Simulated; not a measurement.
# Collinear magnetic orders of Europium

A self-consistent run ends on one state, which hangs on the start. Several orders of Europium are therefore started and their energies compared.

Method: PBEsol with U = 6 eV on Eu f; plane-wave spin-polarised DFT, collinear, default PAW files, self-consistent single point.

This is a report of a sequence of runs, with most program output left out.

**1. The starting structure**

The structure is cubic, space group Im-3m (No. 229). The conventional cell has a = 4.551 Å, b = 4.551 Å, c = 4.551 Å, α = 90.00°, β = 90.00°, γ = 90.00°. Nearest to Eu lie 8 Eu at 3.94 Å.

**2. Run 1 (ferro +)**

A self-consistent run from these starting moments shows which magnetic state they lead to.

All moments start parallel, the simplest order.

The input, input.yaml:

```yaml
crystal:
  lattice:
    - [-2.2755, 2.2755, 2.2755]
    - [2.2755, -2.2755, 2.2755]
    - [2.2755, 2.2755, -2.2755]
  atoms:
    - { symbol: Eu, position: [0.0, 0.0, 0.0], spin: 7.0 }
magnetization:
  spin_polarized: true
kpoints:
  mp_grid: { grid: [12, 12, 12] }
hamiltonian:
  xc: pbesol
  hubbard:
    sites: [{ species: Eu, l: f, u_eff: 6.0 }]
    projectors: ortho-atomic
scf:
  occupations: { method: fermi_dirac, width: 0.1 }
checkpoint:
  write: ground.run
  compress: false
  write_wavefunctions: false
  write_every: 100000
```

Run with:

```sh
dft run input.yaml --threads 4 --pin off --max-ram 8192MiB --backend cpu --events-out ev --progress --plain --runs-dir out
```

It took 8.6 s on 4 threads of Arm Neoverse V1, shared host; peak memory 0.44 GiB.

Site moment by atom:

| atom | site moment (μB) |
| --- | --- |
| Eu1 | 7.16 |

The run ends ferromagnetic, with moments up to 7.16 μB.

**3. Start 2: antiferro q=(1/2,1/2,1/2) +−**

Wavevectors q are in fractions of the reciprocal vectors of the first cell as typed.

Opposed moments come next; the k mesh has the same density, so that energies compare.

The cell is doubled to 2 atoms to hold this order.

input.yaml, the sections that differ from step 2:

```yaml
crystal:
  lattice:
    - [-4.551, 4.551, 4.551]
    - [0.0, 0.0, 4.551]
    - [0.0, 4.551, 0.0]
  atoms:
    - { symbol: Eu, position: [0.0, 0.0, 0.0], spin: 7.0 }
    - { symbol: Eu, position: [0.5, 0.0, 0.0], spin: -7.0 }
kpoints:
  mp_grid: { grid: [6, 12, 12] }
# magnetization, hamiltonian, scf, checkpoint: as in step 2
```

It took 15 s on 4 threads; peak memory 0.61 GiB; 51 s of CPU time.

Site moment by atom:

| atom | site moment (μB) |
| --- | --- |
| Eu1 | 7.04 |
| Eu2 | -7.04 |

The run ends antiferromagnetic, with moments up to 7.04 μB, 20.9 meV an atom above the first run in free energy.

**4. Order 3, typed as antiferro q=(0,0,1/2) +−**

The density is converged from the given moments; the state reached depends on that start.

This order needs a doubled cell of 2 atoms.

This run holds the same structure in another cell (a 7.883 → 3.941 Å, b 4.551 → 3.941 Å, c 4.551 → 7.883 Å, α 90.0 → 109.5°, β 54.7 → 109.5°, γ 54.7 → 109.5°).

input.yaml, the sections that differ from step 3:

```yaml
crystal:
  lattice:
    - [-2.2755, 2.2755, 2.2755]
    - [2.2755, -2.2755, 2.2755]
    - [4.551, 4.551, -4.551]
  atoms:
    - { symbol: Eu, position: [0.0, 0.0, 0.0], spin: 7.0 }
    - { symbol: Eu, position: [0.0, 0.0, 0.5], spin: -7.0 }
kpoints:
  mp_grid: { grid: [12, 12, 6] }
# magnetization, hamiltonian, scf, checkpoint: as in step 3
```

Wall time 37 s (4 threads); peak memory 0.98 GiB.

Site moment by atom:

| atom | site moment (μB) |
| --- | --- |
| Eu1 | 7.10 |
| Eu2 | -7.10 |

The run ends antiferromagnetic, with moments up to 7.10 μB, 6.34 meV an atom above the first run in free energy.

**5. Energies of the orders**

Lowest of the starts tried; no proof of the ground state. Ranking, by row:

| typed order | final state | order kept | energy over the lowest (meV an atom) | energy (meV a magnetic atom) | largest moment (μB) | net moment (μB a cell) | atoms |
| --- | --- | --- | --- | --- | --- | --- | --- |
| ferro + | ferromagnetic | yes | 0 | 0 | 7.161 | 7.394 | 1 |
| antiferro q=(0,0,1/2) +- | antiferromagnetic | yes | 6.337 | 6.337 | 7.099 | 0 | 2 |
| antiferro q=(1/2,1/2,1/2) +- | antiferromagnetic | yes | 20.85 | 20.85 | 7.037 | 0 | 2 |

**6. Against a Heisenberg model**

Couplings from a run on the lowest state (constrained moments), for some of the shells:

| pair | distance (Å) | mean J (meV) | range within the shell (meV) |
| --- | --- | --- | --- |
| Eu–Eu | 3.94 | 3.29 | 0 |
| Eu–Eu | 4.55 | 1.43 | 0 |
| Eu–Eu | 6.44 | -0.881 | 0 |
| Eu–Eu | 7.55 | -0.319 | 0 |
| Eu–Eu | 7.88 | -0.678 | 0 |
| Eu–Eu | 9.10 | 0.0176 | 0 |
| Eu–Eu | 9.92 | -0.201 | 0 |
| Eu–Eu | 10.18 | -0.0476 | 0 |

With E = −Σ J e·e over ordered pairs, summed pair by pair out to 11.15 Å, the orders cost (meV a magnetic atom):

| typed order | self-consistent | from the couplings |
| --- | --- | --- |
| ferro + | 0.0 | 0.0 |
| antiferro q=(0,0,1/2) +- | 6.3 | 9.5 |
| antiferro q=(1/2,1/2,1/2) +- | 20.9 | 27.6 |

**7. What came out**

```yaml
lowest_state_found: ferromagnetic (typed ferro +)
largest_site_moment_in_that_state: 7.16 μB
net_moment_a_cell_in_that_state: 7.39 μB
next_state: antiferromagnetic, 6.34 meV a magnetic atom higher
```

What this shows: Of the runs that finished, the ferromagnetic state from the start «ferro +» lies lowest, with moments up to 7.16 μB, 6.3 meV a magnetic atom below the next, an antiferromagnetic state. The moments on Eu change by no more than 2 % between the orders, so they keep their size. A coupling run on the lowest state with moments reads a negative rotation (-18 meV a cell at q = (0.14, 0.14, -0.14) of its cell, a point of a coarse mesh), so another order, collinear or not, may lie lower; for orders in the ranking the self-consistent energies outweigh this reading. The couplings rank the orders as the self-consistent runs do; the largest miss is 6.75 meV, on an order at 20.9 meV. These are free energies at a smearing of 0.1 eV.

**Limits.** Only free energies at a smearing of 0.1 eV are compared; with states at the Fermi level the differences shift at zero width. Only the starts of this study were tried, which is no proof of the ground state: further patterns and wavevectors are not in the ranking. The cell is a database entry; whether it is the phase that this substance takes at low temperature was not checked, so the results belong to this structure alone. The 4f shell is half filled, so it carries no orbital moment to first order.

[Logs and program files are shortened in this print: banners, set-up blocks, solver, clock and traceback lines can be left out without a mark of their own.]

[Logs are printed without paths, hosts, clocks, repeated set-up lines and the standing remarks that a program may print on its own settings, such as how far it seeks lower states.]

[Hosts, paths, dates, database ids (printed as entryN), source tags and the programs' standing remarks are cut or masked in the printed files.]

[Where a cell is said to come from a database of computed structures, the database is the Materials Project.]
